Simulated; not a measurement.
Entries from a set of simulations; values are calculated unless marked as measured.

```cif
data_h
_symmetry_space_group_name_H-M 'I4/mmm'
_symmetry_Int_Tables_number 139
_cell_length_a 3.5539
_cell_length_b 3.5539
_cell_length_c 4.4809
_cell_angle_alpha 90.000
_cell_angle_beta 90.000
_cell_angle_gamma 90.000
_cell_volume 56.59
loop_
_atom_site_label
_atom_site_type_symbol
_atom_site_symmetry_multiplicity
_atom_site_Wyckoff_symbol
_atom_site_fract_x
_atom_site_fract_y
_atom_site_fract_z
_atom_site_occupancy
H1 H 4 e 0.00000 0.00000 0.91528 1
_calc_subject 'Lattice dynamics of H (I4/mmm, 2 atoms in the cell)'
_calc_method 'DFT PBEsol, scalar-relativistic, plane waves, PAW'
_calc_program 'unnamed code'
_calc_settings_of_one_run 'cutoff 420 eV, 12×12×12 k-mesh, 4×4×4 q-mesh, fixed occupations'
_calc_cost '7 runs, 40 s in all on 4 threads of Intel Xeon 6975P-C (Granite Rapids), shared host (the runs of this entry)'
_calc_notes 'The program’s warnings: rigid motions above zero and vibrations at or below zero. Molecules or layers are held here by dispersion, which a functional without a dispersion term lacks, so the volume and the soft modes are poorly fixed (LDA binds such crystals far too tightly, GGAs too loosely). These are harmonic frequencies at zero temperature: anharmonic shifts, linewidths and thermal expansion are left out.'
_calc_space_group_after_relaxation_within_0p01_a 'I4/mmm'
_calc_volume_per_atom '14.1 Å³'
_calc_gap_on_the_k_mesh '8.97 eV'
_calc_highest_optical_mode_at_the_zone_centre_no_lo_to_term '4228 cm⁻¹'
_calc_top_of_the_zone_centre_spectrum_with_the_field '4228 cm⁻¹'
_calc_lowest_optical_zone_centre_mode '153 cm⁻¹'
_calc_mean_high_frequency_dielectric_constant '1.45'
_calc_mean_static_dielectric_constant '1.45'
_calc_largest_born_charge_third_of_the_trace '0 e'
_calc_lowest_mode_on_the_q_mesh_acoustic_modes_at_gamma_apart '-126 cm⁻¹'
_calc_highest_frequency_on_the_path_or_at_a_solved_wavevector '4243 cm⁻¹'
_calc_imaginary_modes_on_the_4x4x4_q_mesh 'yes'
```

[Logs are printed without paths, hosts, clocks, repeated set-up lines and the standing remarks that a program may print on its own settings, such as how far it seeks lower states.]

[Hosts, paths, dates, database ids (printed as entryN), source tags and the programs' standing remarks are cut or masked in the printed files.]
